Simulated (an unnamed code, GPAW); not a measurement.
# Polarisability and absorbance of two-dimensional SnPbO2 (model structure), part 2 of 2

A sheet has no bulk dielectric constant, so the results for SnPbO2 (model structure) are given per area. The cell was made here by substitution or stacking, whether or not such a phase is known. The cell is first relaxed with the unnamed code.

GPAW 26.7.0; DFT, PBE, plane-wave PAW (GPAW data sets), scalar-relativistic, RPA, optical limit.

So far: The starting structure; Relaxation.

### Step 3. Ground state

The self-consistent density comes first; it also tells whether there is a gap, which decides the occupations and the need for a Drude term.

This step: DFT, PBE, plane-wave PAW (GPAW data sets), scalar-relativistic, ground state (GPAW 26.7.0).

The cell differs from the one that the last finished run ended in (c 28.527 → 18.328 Å).

gs.py reads:

```python
from ase import Atoms
from ase.dft.bandgap import bandgap
from gpaw import GPAW, PW, FermiDirac

atoms = Atoms(['Pb', 'Sn', 'O', 'O'],
              cell=[[3.942379611579, 0.000636572900, 0.000000000000],
                    [-0.000636572900, 3.942379611579, 0.000000000000],
                    [0.000000000000, 0.000000000000, 18.327703840000]],
              scaled_positions=[[0.499232785900, 0.500767214100, 0.564924181300],
                                [0.999232785900, 0.000767214100, 0.435075818700],
                                [0.499232785900, 0.000767214100, 0.497122015900],
                                [0.999232785900, 0.500767214100, 0.497122015900]],
              pbc=[True, True, False])
atoms.calc = GPAW(mode=PW(400), xc='PBE', kpts={'size': (6, 6, 1), 'gamma': True},
                  occupations=FermiDirac(0.05), maxiter=150, txt='gs.txt')
print('energy (eV)', atoms.get_potential_energy())
print('Fermi level (eV)', atoms.calc.get_fermi_level())
print('valence electrons', atoms.calc.get_number_of_electrons())
print('gap (eV)', bandgap(atoms.calc, output=None)[0])
print('direct gap (eV)', bandgap(atoms.calc, direct=True, output=None)[0])
atoms.calc.write('gs.gpw')
```

Started as:

```console
$ OMP_NUM_THREADS=1 python gs.py
```

Numbers of over 12 decimals in the logs are rounded to 6 here.

The program printed:

```text
__  _  _
 | _ |_)|_||  |
 |__||  | ||/\| - 26.7.0

Versions:
  Python: 3.12.14
  ASE:    3.29.0
  Numpy:  2.5.5
  Scipy:  1.18.1
  Libxc:  7.0.0

Input parameters:
  mode=PW(ecut=400.0),
  kpts=MonkhorstPack(size=(6, 6, 1), gamma=True),
  maxiter=150,
  occupations=Occupations(name='fermi-dirac', width=0.05, fixmagmom=False),
  xc=XC(name='PBE')

Diagonalizing LCAO Hamiltonian
Converting LCAO to pw mode

         Pb
              O

       O
            Sn

Atoms  # Å, Bohr magnetons
|   | symbol |        x |        y |         z |    initial magnetic moments |
| 0 |     Pb | 1.967846 | 1.974532 | 10.353763 | ( 0.0000,  0.0000,  0.0000) |
| 1 |     Sn | 3.939354 | 0.003661 |  7.973941 | ( 0.0000,  0.0000,  0.0000) |
| 2 |      O | 1.968165 | 0.003342 |  9.111105 | ( 0.0000,  0.0000,  0.0000) |
| 3 |      O | 3.939036 | 1.974851 |  9.111105 | ( 0.0000,  0.0000,  0.0000) |

Unit cell  # Å
| periodic |         x |        y |         z |   lengths |    angles |
|      yes |  3.942380 | 0.000637 |  0.000000 |  3.942380 | 90.000000 |
|      yes | -0.000637 | 3.942380 |  0.000000 |  3.942380 | 90.000000 |
|       no |  0.000000 | 0.000000 | 18.327704 | 18.327704 | 90.000000 |

Number of symmetries: 2
Symmetry operations  # r_c * U_cc + t_c -> r_c
|   | kind |            matrix            |
| 0 |  E   |  1, 0, 0,  0, 1, 0,  0, 0, 1 |
| 1 |  σ   |  0,-1, 0, -1, 0, 0,  0, 0, 1 |

BZ-sampling:
  Number of BZ points: 36
  Number of IBZ points: 13

  Monkhorst-Pack size: [6, 6, 1]
  Monkhorst-Pack shift: [0.083333, 0.083333, 0.0]

K-points  # in reciprocal-cell coordinates
|     |                                coordinates |     weight |
|   0 | (  0.00000000,   0.00000000,   0.00000000) | 0.02777778 |
|   1 | (  0.16666667,  -0.16666667,   0.00000000) | 0.05555556 |
|   2 | (  0.16666667,   0.00000000,   0.00000000) | 0.11111111 |
|   3 | (  0.16666667,   0.16666667,   0.00000000) | 0.05555556 |
|   4 | (  0.33333333,  -0.33333333,   0.00000000) | 0.05555556 |
|   5 | (  0.33333333,  -0.16666667,   0.00000000) | 0.11111111 |
|   6 | (  0.33333333,   0.00000000,   0.00000000) | 0.11111111 |
|   7 | (  0.33333333,   0.16666667,   0.00000000) | 0.11111111 |
|   8 | (  0.33333333,   0.33333333,   0.00000000) | 0.05555556 |
|   9 | (  0.50000000,   0.00000000,   0.00000000) | 0.05555556 |
| ... |                                            |            |
|  12 | (  0.50000000,   0.50000000,   0.00000000) | 0.02777778 |

Plane wave coefficients: 5211
Cutoff: 400.0 eV

Spin-components: 1 (collinear spins)
Bands:           26
Projectors:      22
Spin-degeneracy: 2
Datatype:        complex128

Parallelization:
  kpt:    1
  domain: 1
  band:   1

Density:
  Valence electrons: 40.0
  Components: 1
  Grid points: [20 20 90]
  Charge: 0.0  # |e|

Potential:
  Grid points: [20 20 90]

species:
  Pb:
    name:    Lead
    id:
    Z:       82.0
    valence: 14
    core:    68
    charge:  0.0  # [|e|]
    compensation charges:
      type: gauss
      rc: 0.38  # [Å]
      lmax: 2
    cutoffs:
      filter: 2.36  # [Å]
      core: 2.43  # [Å]
    projectors
    | kind |    occ | energy [eV] | rcut [Å] |
    |   6s |  2.000 |     -11.969 |    1.259 |
    |   6p |  2.000 |      -3.506 |    1.275 |
    |   5d | 10.000 |     -21.211 |    1.217 |
    |    s |        |      15.243 |    1.259 |
    |    p |        |      23.705 |    1.275 |
    |    d |        |       6.001 |    1.217 |

    Using partial waves for Pb as LCAO basis

  Sn:
    name:    Tin
    id:
    Z:       50.0
    valence: 14
    core:    36
    charge:  0.0  # [|e|]
    compensation charges:
      type: gauss
      rc: 0.38  # [Å]
      lmax: 2
    cutoffs:
      filter: 2.23  # [Å]
      core: 2.35  # [Å]
    projectors
    | kind |    occ | energy [eV] | rcut [Å] |
    |   5s |  2.000 |     -10.538 |    1.201 |
    |   5p |  2.000 |      -3.696 |    1.270 |
    |   4d | 10.000 |     -25.845 |    1.185 |
    |    s |        |      16.674 |    1.201 |
    |    p |        |      23.515 |    1.270 |
    |    d |        |       1.367 |    1.185 |

    Using partial waves for Sn as LCAO basis

  O:
    name:    Oxygen
    id:
    Z:       8.0
    valence: 6
    core:    2
    charge:  0.0  # [|e|]
    compensation charges:
      type: gauss
      rc: 0.21  # [Å]
      lmax: 2
    cutoffs:
      filter: 1.17  # [Å]
      core: 0.83  # [Å]
    projectors
    | kind |    occ | energy [eV] | rcut [Å] |
    |   2s |  2.000 |     -23.961 |    0.688 |
    |   2p |  4.000 |      -9.029 |    0.598 |
    |    s |        |       3.251 |    0.688 |
    |    p |        |      18.182 |    0.598 |
    |    d |        |       0.000 |    0.619 |

    Using partial waves for O as LCAO basis

Reference energy: -739366.861274  # eV

eigensolver:
  PPCG
  Converge bands: occupied
  niter=2

density mixing:
  MSR1-Mixer
  Pratt-step length: 0.05
  Maximum mixing coefficient: 0.75
  Old densities: 10
  SVD Regularization: 0.005
  Good broyden scale: 1.0
  Trust region scale: 1.0
  Backstep threshold: 4.0
  History deletion threshold: 6.0
  Fourier metric: weight=20.0, sigma=0.015

occupation numbers:
  Fermi-Dirac:
    width: 0.0500  # eV

poisson solver:
  ecut: 3200.0  # eV

xc functional:
  name: PBE with 2 nearest neighbor stencil

convergence criteria:
- Maximum [total energy] change in last 3 cyles: 0.0005 eV / valence electron
- Maximum integral of absolute [dens]ity change: 0.0001 electrons / valence electron
- Maximum integral of absolute [eigenst]ate change: 4e-08 eV^2 / valence electron
maximum number of iterations: 150

SCF iterations
|iter     |      energy | eigst |  dens |
|iter:   1||  -22.156919 | +0.09 |       |
|iter:   2||  -21.166397 | -1.07 | -1.00 |
|iter:   3||  -19.142402 | -0.47 | -1.06 |
|iter:   4||  -19.097424 | -2.19 | -1.47 |
|iter:   5||  -19.083741 | -2.53 | -1.70 |
|iter:   6||  -19.083062c| -3.23 | -2.49 |
|iter:   7||  -19.083076c| -4.37 | -2.86 |
|iter:   8||  -19.083164c| -5.11 | -3.19 |
|iter:   9||  -19.083164c| -6.09 | -3.95 |
|iter:  10||  -19.083164c| -7.31 | -4.61c|
|iter:  11||  -19.083164c| -7.51c| -5.02c|

Converged in 11 steps
Energy contributions relative to reference atoms: (reference = -739366.861274)

Energy contributions:
  Kinetic:          19.260460
  Coulomb:         -16.522579
  Zero:             -0.186551
  External:          0.000000
  Xc:              -21.634493
  Entropy:          -0.000000
  Spinorbit:         0.000000
  ----------------------------
  Free energy:     -19.083164
  Extrapolated:    -19.083164

dipole moment: (24.356274, -24.348397, 0.148154)  # |e|*Ang

Fermi level: -1.035
Eigenvalues  # (at kpt = [0.000, 0.000, 0.000])
| band index |      eig [eV] | occ [0-2] |
|          0 |       -22.371 |     2.000 |
|        ... |               |           |
|         12 |        -9.425 |     2.000 |
|         13 |        -6.464 |     2.000 |
|         14 |        -6.282 |     2.000 |
|         15 |        -6.282 |     2.000 |
|         16 |        -3.796 |     2.000 |
|         17 |        -3.647 |     2.000 |
|         18 |        -3.647 |     2.000 |
|         19 |        -2.230 |     2.000 |
|         20 |         0.264 |     0.000 |
|         21 |         0.684 |     0.000 |
|         22 |         2.416 |     0.000 |
|         23 |         2.883 |     0.000 |
|         24 |         3.326 |     0.000 |
|         25 |         3.326 |     0.000 |

Gap: 2.458 eV
Transition (v -> c):
  (s=0, k=1, n=19, [0.17, -0.17, 0.00]) -> (s=0, k=0, n=20, [0.00, 0.00, 0.00])
Direct/indirect transitions are different
Direct gap: 2.495 eV
Transition at: (s=0, k=0, n=19, [0.00, 0.00, 0.00])
vacuum-level: 2.745  # V

--- standard output ---
energy (eV) -19.083164
Fermi level (eV) -1.035293
valence electrons 40.0
gap (eV) 2.458011
direct gap (eV) 2.494636
```

This step gave:

| Quantity | Value |
| --- | --- |
| energy | -19.08 eV |
| Fermi energy | -1.035 eV |
| gap on the k-mesh | 2.458 eV |
| direct gap on the mesh | 2.495 eV |
| electrons | 40 |

There is a gap, 2.46 eV on this mesh (points off the mesh can give less), so no carriers' term is needed.

### Step 4. Bands for the response

The response needs many more empty bands than the density does.

This step: DFT, PBE, plane-wave PAW (GPAW data sets), scalar-relativistic, bands at fixed density (GPAW 26.7.0).

nscf.py reads:

```python
from ase.dft.bandgap import bandgap
from gpaw import GPAW, FermiDirac

calc = GPAW('gs.gpw').fixed_density(kpts={'size': (16, 16, 1), 'gamma': True}, nbands=73, convergence={'bands': 67},
                                    occupations=FermiDirac(0.001), txt='nscf.txt')
print('gap (eV)', bandgap(calc, output=None)[0])
print('direct gap (eV)', bandgap(calc, direct=True, output=None)[0])
print('top band over the Fermi level (eV)', min(calc.get_eigenvalues(kpt=k)[66] for k in range(len(calc.get_ibz_k_points()))) - calc.get_fermi_level())
calc.write('full.gpw', mode='all')
```

Started as:

```console
$ OMP_NUM_THREADS=1 python nscf.py
```

The program printed:

```text
Diagonalizing LCAO Hamiltonian
Converting LCAO to pw mode
convergence criteria:
- Maximum integral of absolute [eigenst]ate change: 4e-08 eV^2 / valence electron
maximum number of iterations: 150

SCF iterations
|iter     |      energy | eigst |  dens |
|iter:   1||             | +3.37 |       |
|iter:   2||             | +2.08 |       |
|iter:   3||             | +1.27 |       |
|iter:   4||             | +0.41 |       |
|iter:   5||             | -0.18 |       |
|iter:   6||             | -0.63 |       |
|iter:   7||             | -1.03 |       |
|iter:   8||             | -1.38 |       |
|iter:   9||             | -1.72 |       |
|iter:  10||             | -2.05 |       |
|iter:  11||             | -2.39 |       |
|iter:  12||             | -2.73 |       |
|iter:  13||             | -3.09 |       |
|iter:  14||             | -3.43 |       |
|iter:  15||             | -3.80 |       |
|iter:  16||             | -4.16 |       |
[...]
|iter:  20||             | -5.56 |       |
|iter:  21||             | -5.85 |       |
|iter:  22||             | -6.13 |       |
|iter:  23||             | -6.40 |       |
|iter:  24||             | -6.60 |       |
|iter:  25||             | -6.80 |       |
|iter:  26||             | -7.07 |       |
|iter:  27||             | -7.29 |       |
|iter:  28||             | -7.57c|       |
SCF steps: 28
  __  _  _
 | _ |_)|_||  |
 |__||  | ||/\| - 26.7.0

Versions:
  Python: 3.12.14
  ASE:    3.29.0
  Numpy:  2.5.5
  Scipy:  1.18.1
  Libxc:  7.0.0

Input parameters:
  mode=PW(ecut=400.0),
  convergence={'bands': 67},
  gpts=array([20, 20, 90]),
  kpts=MonkhorstPack(size=(16, 16, 1), gamma=True),
  maxiter=150,
  nbands=73,
  occupations=Occupations(name='fermi-dirac', width=0.001, fixmagmom=False),
  parallel={},
  xc=XC(name='PBE')

--- standard output ---
gap (eV) 2.456525
direct gap (eV) 2.494636
top band over the Fermi level (eV) 17.184576
```

Read-outs, printed or worked out from the files:

* gap on the k-mesh: 2.457 eV

### Step 5. Dielectric function, RPA

Transitions between filled and empty bands, summed over the zone, give the optical response, so mesh, band count and broadening shape it.

The induced potential is part of this response.

This step: DFT, PBE, plane-wave PAW (GPAW data sets), scalar-relativistic, RPA, optical limit (GPAW 26.7.0).

df.py reads:

```python
from gpaw.response.df import DielectricFunction

df = DielectricFunction('full.gpw', frequencies={'type': 'nonlinear', 'domega0': 0.03, 'omega2': 8},
                        ecut=50,
                        eta=0.1,
                        nbands=67,
                        truncation='2D',
                        txt='df.txt')
for direction in ['x', 'y', 'z']:
    df.get_polarizability(xc='RPA', direction=direction, filename=f'df_{direction}.csv')
```

Started as:

```console
$ OMP_NUM_THREADS=1 python df.py
```

The program printed:

```text
Using integrator: PointIntegrator
NonLinearFrequencyDescriptor(from 0.000 to 41.700 eV, 441 points)
Nonperiodic BCs:  [False False  True]
Using integrator: PointIntegrator
NonLinearFrequencyDescriptor(from 0.000 to 41.700 eV, 441 points)
Nonperiodic BCs:  [False False  True]

Calculating chi0 body with:
    Ground state adapter containing:
    Number of spins: 1
    Number of kpoints: 256
    Number of irreducible kpoints: 73
    Number of completely occupied states: 20
    Number of partially occupied states: 20

    Linear response parametrization:
    q_c: [0.0, 0.0, 0.0]
    Number of frequency points: 441
    Planewave cutoff: 50.0
    Number of bands: 67
    Number of planewaves: 233
    Broadening (eta): 0.1

Integrating chi0 body.

Symmetries of q_c:
    Direct symmetries (Uq -> q): 2
    Indirect symmetries (TUq -> q): 2
In total 4 allowed symmetries.

73 groups of equivalent kpoints. 71.484375% reduction.

Integral kind: spectral function

Calculating chi0 optical extensions with:
    Ground state adapter containing:
    Number of spins: 1
    Number of kpoints: 256
    Number of irreducible kpoints: 73
    Number of completely occupied states: 20
    Number of partially occupied states: 20

    Linear response parametrization:
    Number of frequency points: 441
    Planewave cutoff: 50.0
    Number of bands: 67
    Number of planewaves: 233
    Broadening (eta): 0.1
Integrating chi0 head and wings.

Symmetries of q_c:
    Direct symmetries (Uq -> q): 2
    Indirect symmetries (TUq -> q): 2
In total 4 allowed symmetries.

73 groups of equivalent kpoints. 71.484375% reduction.

Integral kind: spectral function wings
```

Read-outs, printed or worked out from the files:

| Item | Value |
| --- | --- |
| static polarisability along x | 1.733 Å |
| strongest absorbance peak | 7.518 eV |
| peak absorbance | 10.83 % |

Some rows of df_x.csv (energy; Re and Im without local fields; Re and Im with them):

```text
0.000000, 2.083554, 0.000000, 1.732684, 0.000000
0.460735, 2.101065, 0.007706, 1.745592, 0.005674
0.943989, 2.159875, 0.017031, 1.788772, 0.012464
1.451455, 2.277525, 0.030353, 1.874371, 0.021943
1.984998, 2.494673, 0.053935, 2.029681, 0.038135
2.546682, 2.929977, 0.119759, 2.331093, 0.082502
3.138794, 4.057006, 0.655055, 3.027619, 0.380723
3.763875, 5.869759, 3.846562, 4.441983, 2.009176
4.424758, 0.710017, 3.392197, 0.944144, 2.708285
5.124608, 0.583319, 3.006797, 0.847136, 2.635135
5.866977, 0.178629, 2.736847, 0.559471, 2.536574
6.655862, 0.252733, 2.320292, 0.358195, 1.888138
7.495775, -1.208571, 2.324899, -0.212371, 2.538406
8.391833, -0.788018, 1.303007, -0.646083, 1.308134
9.349861, -0.781723, 1.081406, -0.598712, 1.075371
10.376517, -0.668709, 0.852544, -0.518104, 0.806123
11.479449, -0.561473, 0.511851, -0.486936, 0.565401
12.667487, -0.397914, 0.394387, -0.366954, 0.407601
13.950874, -0.235821, 0.403702, -0.162615, 0.413583
15.341572, -0.363699, 0.602797, -0.262835, 0.590304
16.853625, -0.376592, 0.371370, -0.301638, 0.399195
```

The absorbance of the free sheet, E ∥ x or y has structure finer than the step of the table below, so its rows give means over 0.5 eV, whole bins alone (the curve runs from 0 to 17.2 eV). Peaks (eV: height): 4.11: 10.4, 5.17: 8.03, 5.92: 8.81, 7.50: 10.8, 9.22: 6.26, 15.34: 5.45.

Values under the direct gap are tails of Lorentzian lines. Absorbance of the free sheet, E ∥ x or y against photon energy; means over each step:

```csv
photon energy (eV),"absorbance of the free sheet, E ∥ x or y (%)"
0.5,0.00216
1.0,0.00879
1.5,0.0226
2.0,0.0508
2.5,0.128
3.0,0.522
3.5,1.97
4.0,8.35
4.5,7.10
5.0,7.22
5.5,6.80
6.0,8.06
6.5,7.24
7.0,8.38
7.5,9.71
8.0,7.31
8.5,6.33
9.0,5.45
9.5,5.51
10.0,4.95
10.5,4.76
11.0,4.33
11.5,3.93
12.0,3.46
12.5,3.28
13.0,2.98
13.5,3.17
14.0,3.57
14.5,4.46
15.0,4.84
15.5,5.13
16.0,4.07
16.5,3.95
```

The Im polarisability per area has structure finer than the step of the table below, so its rows give means over 0.5 eV, whole bins alone (the curve runs from 0 to 17.2 eV). Peaks (eV: height): E ∥ x or y 4.11: 4.44, 5.92: 2.57, 7.50: 2.54; E ∥ z 10.81: 0.448, 12.34: 0.449, 13.51: 0.544, 14.59: 0.545.

Values under the direct gap are tails of Lorentzian lines. Table of Im polarisability per area by photon energy; means over each step:

| photon energy (eV) | E ∥ x or y (Å) | E ∥ z (Å) |
| --- | --- | --- |
| 0.5 | 0.00622 | 4.5e-4 |
| 1.0 | 0.0135 | 9.9e-4 |
| 1.5 | 0.0233 | 0.00175 |
| 2.0 | 0.0394 | 0.00348 |
| 2.5 | 0.0795 | 0.0179 |
| 3.0 | 0.269 | 0.0443 |
| 3.5 | 0.895 | 0.0552 |
| 4.0 | 3.59 | 0.0668 |
| 4.5 | 2.68 | 0.0839 |
| 5.0 | 2.45 | 0.0886 |
| 5.5 | 2.09 | 0.0855 |
| 6.0 | 2.30 | 0.134 |
| 6.5 | 1.89 | 0.170 |
| 7.0 | 2.05 | 0.149 |
| 7.5 | 2.26 | 0.162 |
| 8.0 | 1.55 | 0.203 |
| 8.5 | 1.25 | 0.232 |
| 9.0 | 1.01 | 0.242 |
| 9.5 | 0.967 | 0.209 |
| 10.0 | 0.818 | 0.204 |
| 10.5 | 0.750 | 0.325 |
| 11.0 | 0.647 | 0.434 |
| 11.5 | 0.559 | 0.377 |
| 12.0 | 0.470 | 0.338 |
| 12.5 | 0.427 | 0.414 |
| 13.0 | 0.371 | 0.380 |
| 13.5 | 0.381 | 0.509 |
| 14.0 | 0.416 | 0.471 |
| 14.5 | 0.506 | 0.531 |
| 15.0 | 0.533 | 0.484 |
| 15.5 | 0.548 | 0.424 |
| 16.0 | 0.417 | 0.358 |
| 16.5 | 0.391 | 0.314 |

Table of Re polarisability per area by photon energy:

| photon energy (eV) | E ∥ x or y (Å) | E ∥ z (Å) |
| --- | --- | --- |
| 0.0 | 1.73 | 0.369 |
| 0.5 | 1.75 | 0.370 |
| 1.0 | 1.80 | 0.374 |
| 1.5 | 1.89 | 0.380 |
| 2.0 | 2.04 | 0.392 |
| 2.5 | 2.30 | 0.417 |
| 3.0 | 2.81 | 0.420 |
| 3.5 | 3.45 | 0.398 |
| 4.0 | 3.25 | 0.410 |
| 4.5 | 1.02 | 0.425 |
| 5.0 | 1.14 | 0.408 |
| 5.5 | 0.666 | 0.411 |
| 6.0 | 0.122 | 0.475 |
| 6.5 | 0.276 | 0.415 |
| 7.0 | 0.111 | 0.407 |
| 7.5 | -0.236 | 0.423 |
| 8.0 | -0.746 | 0.434 |
| 8.5 | -0.690 | 0.415 |
| 9.0 | -0.417 | 0.374 |
| 9.5 | -0.671 | 0.372 |
| 10.0 | -0.485 | 0.433 |
| 10.5 | -0.573 | 0.528 |
| 11.0 | -0.455 | 0.368 |
| 11.5 | -0.486 | 0.261 |
| 12.0 | -0.402 | 0.372 |
| 12.5 | -0.365 | 0.276 |
| 13.0 | -0.285 | 0.356 |
| 13.5 | -0.183 | 0.264 |
| 14.0 | -0.162 | 0.227 |
| 14.5 | -0.132 | 0.167 |
| 15.0 | -0.182 | 0.0350 |
| 15.5 | -0.336 | 0.0160 |
| 16.0 | -0.319 | -0.00852 |
| 16.5 | -0.296 | 0.00573 |
| 17.0 | -0.303 | 0.0402 |

### Step 6. Results

```yaml
static_polarisability_along_x: 1.73 Å
strongest_absorbance_peak: 7.52 eV
peak_absorbance: 10.8 %
```

What this shows: At this level (PBE, RPA) the SnPbO2 sheet has a static in-plane polarisability of 1.73 Å and absorbs 0.1 % of green light at normal incidence. In the base run the highest peak of the absorbance is 10.8 % of normally incident light, at 7.52 eV (E ∥ x, up to 17 eV). On the mesh the gap is 2.46 eV and the least direct gap 2.49 eV. Excitons and phonon-assisted transitions are missing; PBE gaps are as a rule too small, which pulls the onset down and the polarisability up, while the missing spin-orbit coupling works the other way with such heavy atoms. Spin-orbit coupling is left out although heavy atoms are present. The sum runs over mesh points, so small or evenly spaced maxima can still be ripples of the mesh. The curves end at 17 eV, about where the summed bands run out. GPAW gives the polarisability directly, with the Coulomb interaction cut off across the sheet. In this version of GPAW the matrix elements of the optical limit are incomplete, which can lower ε − 1 by up to a tenth where first-row anions or d states rule, and shift it by more in d metals.

[Machine, clock and banner lines and Python warnings are left out of the logs.]

[Logs are printed without paths, hosts, clocks, repeated set-up lines and the standing remarks that a program may print on its own settings, such as how far it seeks lower states.]

[Hosts, paths, dates, database ids (printed as entryN), source tags and the programs' standing remarks are cut or masked in the printed files.]
